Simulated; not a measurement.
**Collinear magnetic orders of TlNiF3**

A self-consistent run ends on one state, which hangs on the start. Several orders of TlNiF3 are therefore started and their energies compared.

Program: an electronic-structure code. Level of theory: PBE with U = 6 eV on Ni d; plane-wave spin-polarised DFT, collinear, default PAW files, self-consistent single point. Results are calculated unless marked as measured.

Most raw output is cut from this account.

## (1) Set-up

It takes space group Pm-3m (No. 221, cubic). The conventional cell has a = 4.087 Å, b = 4.087 Å, c = 4.087 Å, α = 90.00°, β = 90.00°, γ = 90.00°. Tl has 12 F at 2.89 Å nearest. Nearest to Ni lie 6 F at 2.04 Å. F has 2 Ni at 2.04 Å nearest. Farther neighbours and most contacts between anions are not listed.

## (2) Start 1: ferro +

The first start has every moment pointing the same way.

input.yaml reads:

```yaml
crystal:
  lattice:
    - [4.0873575233, 0.0, 0.0]
    - [0.0, 4.0873575233, 0.0]
    - [0.0, 0.0, 4.0873575233]
  atoms:
    - { symbol: Tl, position: [0.5, 0.5, 0.5] }
    - { symbol: Ni, position: [0.0, 0.0, 0.0], spin: 2.0 }
    - { symbol: F, position: [0.5, 0.0, 0.0] }
    - { symbol: F, position: [0.0, 0.5, 0.0] }
    - { symbol: F, position: [0.0, 0.0, 0.5] }
magnetization:
  spin_polarized: true
kpoints:
  mp_grid: { grid: [8, 8, 8] }
hamiltonian:
  xc: pbe
  hubbard:
    sites: [{ species: Ni, l: d, u_eff: 6.0 }]
    projectors: ortho-atomic
scf:
  occupations: { method: fermi_dirac, width: 0.1 }
checkpoint:
  write: ground.run
  compress: false
  write_wavefunctions: false
  write_every: 100000
```

On the command line:

```sh
> dft run input.yaml --threads 4 --pin off --max-ram 8192MiB --backend cpu --events-out ev --progress --plain --runs-dir out
```

Run time: 7.1 s. Hardware: 4 threads of Arm Neoverse V1, shared host; peak memory 0.94 GiB.

Site moment by atom:

| atom | site moment (μB) |
| --- | --- |
| Tl1 | 0.00 |
| Ni2 | 1.78 |
| F3 | 0.05 |
| F4 | 0.05 |
| F5 | 0.05 |

The run ends ferromagnetic, with moments up to 1.78 μB.

## (3) Order 2, typed as antiferro q=(1/2,1/2,1/2) +−

Wavevectors q are in fractions of the reciprocal vectors of the first cell as typed.

Opposed moments come next; the k mesh has the same density, so that energies compare.

The shells start from the occupation matrices of the lowest run so far, in the hope that the orders share one orbital state.

This order needs a doubled cell of 10 atoms.

input.yaml reads:

```yaml
crystal:
  lattice:
    - [8.1747150466, 0.0, 0.0]
    - [4.0873575233, 4.0873575233, 0.0]
    - [4.0873575233, 0.0, 4.0873575233]
  atoms:
    - { symbol: Tl, position: [0.75, 0.5, 0.5] }
    - { symbol: Tl, position: [0.25, 0.5, 0.5] }
    - { symbol: Ni, position: [0.0, 0.0, 0.0], spin: 2.0 }
    - { symbol: Ni, position: [0.5, 0.0, 0.0], spin: -2.0 }
    - { symbol: F, position: [0.25, 0.0, 0.0] }
    - { symbol: F, position: [0.75, 0.0, 0.0] }
    - { symbol: F, position: [0.75, 0.5, 0.0] }
    - { symbol: F, position: [0.25, 0.5, 0.0] }
    - { symbol: F, position: [0.75, 0.0, 0.5] }
    - { symbol: F, position: [0.25, 0.0, 0.5] }
magnetization:
  spin_polarized: true
kpoints:
  mp_grid: { grid: [4, 8, 8] }
hamiltonian:
  xc: pbe
  hubbard:
    occupation_matrices:
      a1_more:
        matrix:
          - [0.9977, 0.0, 0.0, 0.0, 0.0]
          - [0.0, 0.998, 0.0, 0.0, 0.0]
          - [0.0, 0.0, 0.998, 0.0, 0.0]
          - [0.0, 0.0, 0.0, 0.9977, 0.0]
          - [0.0, 0.0, 0.0, 0.0, 0.998]
      a1_less:
        matrix:
          - [0.0936, 0.0, 0.0, 0.0, 0.0]
          - [0.0, 0.998, 0.0, 0.0, 0.0]
          - [0.0, 0.0, 0.998, 0.0, 0.0]
          - [0.0, 0.0, 0.0, 0.0936, 0.0]
          - [0.0, 0.0, 0.0, 0.0, 0.998]
    sites:
      - { site: 2, l: d, u_eff: 6.0, starting_ns: [{ spin: up, occupation_matrix: a1_more }, { spin: down, occupation_matrix: a1_less }] }
      - { site: 3, l: d, u_eff: 6.0, starting_ns: [{ spin: up, occupation_matrix: a1_less }, { spin: down, occupation_matrix: a1_more }] }
    projectors: ortho-atomic
scf:
  occupations: { method: fermi_dirac, width: 0.1 }
  lower_state_search: "off"
checkpoint:
  write: ground.run
  compress: false
  write_wavefunctions: false
  write_every: 100000
output:
  write_density: true
  write_potential: true
  elf: true
  volumetric_format: npy
```

Elapsed: 4.3 s, on 4 threads; peak memory 0.75 GiB; 16 s of CPU time.

Site moment by atom:

| atom | site moment (μB) |
| --- | --- |
| Tl1 | 0.00 |
| Tl2 | 0.00 |
| Ni3 | 1.75 |
| Ni4 | -1.75 |
| F5 | 0.00 |
| F6 | 0.00 |
| F7 | 0.00 |
| F8 | 0.00 |
| F9 | 0.00 |
| F10 | 0.00 |

The run ends antiferromagnetic, with moments up to 1.75 μB, 10.4 meV an atom below the first run in free energy.

## (4) Start 3: antiferro q=(0,0,1/2) +−

The density is converged from the given moments; the state reached depends on that start.

To compare like with like, the orbital state of the lowest run so far is carried over.

This order needs a doubled cell of 10 atoms.

This run holds the same structure in another cell (a 8.175 → 4.087 Å, b 5.780 → 4.087 Å, c 5.780 → 8.175 Å, α 60.0 → 90.0°, β 45.0 → 90.0°, γ 45.0 → 90.0°).

input.yaml reads:

```yaml
crystal:
  lattice:
    - [4.0873575233, 0.0, 0.0]
    - [0.0, 4.0873575233, 0.0]
    - [0.0, 0.0, 8.1747150466]
  atoms:
    - { symbol: Tl, position: [0.5, 0.5, 0.25] }
    - { symbol: Tl, position: [0.5, 0.5, 0.75] }
    - { symbol: Ni, position: [0.0, 0.0, 0.0], spin: 2.0 }
    - { symbol: Ni, position: [0.0, 0.0, 0.5], spin: -2.0 }
    - { symbol: F, position: [0.5, 0.0, 0.0] }
    - { symbol: F, position: [0.5, 0.0, 0.5] }
    - { symbol: F, position: [0.0, 0.5, 0.0] }
    - { symbol: F, position: [0.0, 0.5, 0.5] }
    - { symbol: F, position: [0.0, 0.0, 0.25] }
    - { symbol: F, position: [0.0, 0.0, 0.75] }
magnetization:
  spin_polarized: true
kpoints:
  mp_grid: { grid: [8, 8, 4] }
hamiltonian:
  xc: pbe
  hubbard:
    occupation_matrices:
      a1_more:
        matrix:
          - [0.9964, 0.0, 0.0, 0.0, 0.0]
          - [0.0, 0.998, 0.0, 0.0, 0.0]
          - [0.0, 0.0, 0.998, 0.0, 0.0]
          - [0.0, 0.0, 0.0, 0.9964, 0.0]
          - [0.0, 0.0, 0.0, 0.0, 0.998]
      a1_less:
        matrix:
          - [0.1043, 0.0, 0.0, 0.0, 0.0]
          - [0.0, 0.998, 0.0, 0.0, 0.0]
          - [0.0, 0.0, 0.998, 0.0, 0.0]
          - [0.0, 0.0, 0.0, 0.1043, 0.0]
          - [0.0, 0.0, 0.0, 0.0, 0.998]
    sites:
      - { site: 2, l: d, u_eff: 6.0, starting_ns: [{ spin: up, occupation_matrix: a1_more }, { spin: down, occupation_matrix: a1_less }] }
      - { site: 3, l: d, u_eff: 6.0, starting_ns: [{ spin: up, occupation_matrix: a1_less }, { spin: down, occupation_matrix: a1_more }] }
    projectors: ortho-atomic
scf:
  occupations: { method: fermi_dirac, width: 0.1 }
  lower_state_search: "off"
checkpoint:
  write: ground.run
  compress: false
  write_wavefunctions: false
  write_every: 100000
```

The job ended after 9.7 s (4 threads; peak memory 0.94 GiB; 38 s of CPU time).

Site moment by atom:

| atom | site moment (μB) |
| --- | --- |
| Tl1 | 0.00 |
| Tl2 | 0.00 |
| Ni3 | 1.77 |
| Ni4 | -1.77 |
| F5 | 0.04 |
| F6 | -0.04 |
| F7 | 0.04 |
| F8 | -0.04 |
| F9 | 0.00 |
| F10 | 0.00 |

The run ends antiferromagnetic, with moments up to 1.77 μB, 3.72 meV an atom below the first run in free energy.

## (5) Start 4: antiferro q=(0,1/2,1/2) +−

A self-consistent run from these starting moments shows which magnetic state they lead to.

The shells start from the occupation matrices of the lowest run so far, in the hope that the orders share one orbital state.

The cell is doubled to 10 atoms to hold this order.

This run holds the same structure in another cell (b 4.087 → 8.175 Å, c 8.175 → 5.780 Å, α 90.0 → 45.0°).

input.yaml, the sections that differ from step 4:

```yaml
crystal:
  lattice:
    - [4.0873575233, 0.0, 0.0]
    - [0.0, 8.1747150466, 0.0]
    - [0.0, 4.0873575233, 4.0873575233]
  atoms:
    - { symbol: Tl, position: [0.5, 0.0, 0.5] }
    - { symbol: Tl, position: [0.5, 0.5, 0.5] }
    - { symbol: Ni, position: [0.0, 0.0, 0.0], spin: 2.0 }
    - { symbol: Ni, position: [0.0, 0.5, 0.0], spin: -2.0 }
    - { symbol: F, position: [0.5, 0.0, 0.0] }
    - { symbol: F, position: [0.5, 0.5, 0.0] }
    - { symbol: F, position: [0.0, 0.25, 0.0] }
    - { symbol: F, position: [0.0, 0.75, 0.0] }
    - { symbol: F, position: [0.0, 0.75, 0.5] }
    - { symbol: F, position: [0.0, 0.25, 0.5] }
kpoints:
  mp_grid: { grid: [8, 4, 8] }
# magnetization, hamiltonian, scf, checkpoint: as in step 4
```

The job ended after 9.4 s (4 threads; peak memory 0.95 GiB).

The run ends antiferromagnetic, with moments up to 1.76 μB, 7.19 meV an atom below the first run in free energy.

## (6) Order 5, typed as ferro +

An open shell under U can end in several orbital states, so this order is run again from the occupation matrices of the lowest run so far.

input.yaml reads:

```yaml
crystal:
  lattice:
    - [4.0873575233, 0.0, 0.0]
    - [0.0, 4.0873575233, 0.0]
    - [0.0, 0.0, 4.0873575233]
  atoms:
    - { symbol: Tl, position: [0.5, 0.5, 0.5] }
    - { symbol: Ni, position: [0.0, 0.0, 0.0], spin: 2.0 }
    - { symbol: F, position: [0.5, 0.0, 0.0] }
    - { symbol: F, position: [0.0, 0.5, 0.0] }
    - { symbol: F, position: [0.0, 0.0, 0.5] }
magnetization:
  spin_polarized: true
kpoints:
  mp_grid: { grid: [8, 8, 8] }
hamiltonian:
  xc: pbe
  hubbard:
    occupation_matrices:
      a1_more:
        matrix:
          - [0.9964, 0.0, 0.0, 0.0, 0.0]
          - [0.0, 0.998, 0.0, 0.0, 0.0]
          - [0.0, 0.0, 0.998, 0.0, 0.0]
          - [0.0, 0.0, 0.0, 0.9964, 0.0]
          - [0.0, 0.0, 0.0, 0.0, 0.998]
      a1_less:
        matrix:
          - [0.1043, 0.0, 0.0, 0.0, 0.0]
          - [0.0, 0.998, 0.0, 0.0, 0.0]
          - [0.0, 0.0, 0.998, 0.0, 0.0]
          - [0.0, 0.0, 0.0, 0.1043, 0.0]
          - [0.0, 0.0, 0.0, 0.0, 0.998]
    sites:
      - { site: 1, l: d, u_eff: 6.0, starting_ns: [{ spin: up, occupation_matrix: a1_more }, { spin: down, occupation_matrix: a1_less }] }
    projectors: ortho-atomic
scf:
  occupations: { method: fermi_dirac, width: 0.1 }
  lower_state_search: "off"
checkpoint:
  write: ground.run
  compress: false
  write_wavefunctions: false
  write_every: 100000
```

The job ended after 3.7 s (4 threads; peak memory 0.46 GiB).

The run ends ferromagnetic, with moments up to 1.78 μB.

It ends on the same state as the earlier run of this order.

## (7) The states side by side

Lowest of the starts tried; no proof of the ground state. Ranking, by row:

| typed order | final state | order kept | energy over the lowest (meV an atom) | energy (meV a magnetic atom) | largest moment (μB) | net moment (μB a cell) | atoms |
| --- | --- | --- | --- | --- | --- | --- | --- |
| antiferro q=(1/2,1/2,1/2) +- | antiferromagnetic | yes | 0 | 0 | 1.751 | 0 | 10 |
| antiferro q=(0,1/2,1/2) +- | antiferromagnetic | yes | 3.184 | 15.92 | 1.76 | 0 | 10 |
| antiferro q=(0,0,1/2) +- | antiferromagnetic | yes | 6.66 | 33.3 | 1.77 | 0 | 10 |
| ferro + | ferromagnetic | yes | 10.38 | 51.89 | 1.78 | 2 | 5 |

## (8) Do the couplings give these energies?

Couplings from a run on the lowest state (constrained moments), the nearest shells, then any above a tenth of the largest J:

| pair | distance (Å) | mean J (meV) | range within the shell (meV) |
| --- | --- | --- | --- |
| Ni–Ni | 4.09 | -4.22 | 0 |
| Ni–Ni | 5.78 | -0.0738 | 0 |
| Ni–Ni | 7.08 | -0.00238 | 0 |
| Ni–Ni | 8.17 | 0.0324 | 0 |
| Ni–Ni | 9.14 | 4.9e-4 | 0 |

With E = −Σ J e·e over ordered pairs, summed pair by pair out to 10.01 Å, the orders cost (meV a magnetic atom):

| typed order | self-consistent | from the couplings |
| --- | --- | --- |
| antiferro q=(1/2,1/2,1/2) +- | 0.0 | 0.0 |
| antiferro q=(0,1/2,1/2) +- | 15.9 | 15.7 |
| antiferro q=(0,0,1/2) +- | 33.3 | 32.6 |
| ferro + | 51.9 | 50.7 |

## (9) Outcome

```json
{"lowest state found": "antiferromagnetic (typed antiferro q=(1/2,1/2,1/2) +−)", "largest site moment in that state": "1.75 μB", "net moment a cell in that state": "0 μB", "next state": "antiferromagnetic, 15.9 meV a magnetic atom higher"}
```

**Reading.** Of the runs that finished, the antiferromagnetic state from the start «antiferro q=(1/2,1/2,1/2) +−» lies lowest, with moments up to 1.75 μB, 16 meV a magnetic atom below the next, another antiferromagnetic state. The moments on Ni change by no more than 2 % between the orders, so they keep their size. The couplings rank the orders as the self-consistent runs do; the largest miss is 1.21 meV, on an order at 51.9 meV.

What this leaves open: Only 4 distinct end states were reached, which is no proof of the ground state: further patterns and wavevectors are not in the ranking. The cell is a computed entry of a database, at its computed volume; whether it is the phase that this substance takes at low temperature was not checked, so the results belong to this structure alone. The program's own search for lower states was off in the run that this rests on.

[Logs and program files are shortened in this print: banners, set-up blocks, solver, clock and traceback lines can be left out without a mark of their own.]

[Logs are printed without paths, hosts, clocks, repeated set-up lines and the standing remarks that a program may print on its own settings, such as how far it seeks lower states.]

[Hosts, paths, dates, database ids (printed as entryN), source tags and the programs' standing remarks are cut or masked in the printed files.]

[Where a cell is said to come from a database of computed structures, the database is the Materials Project.]
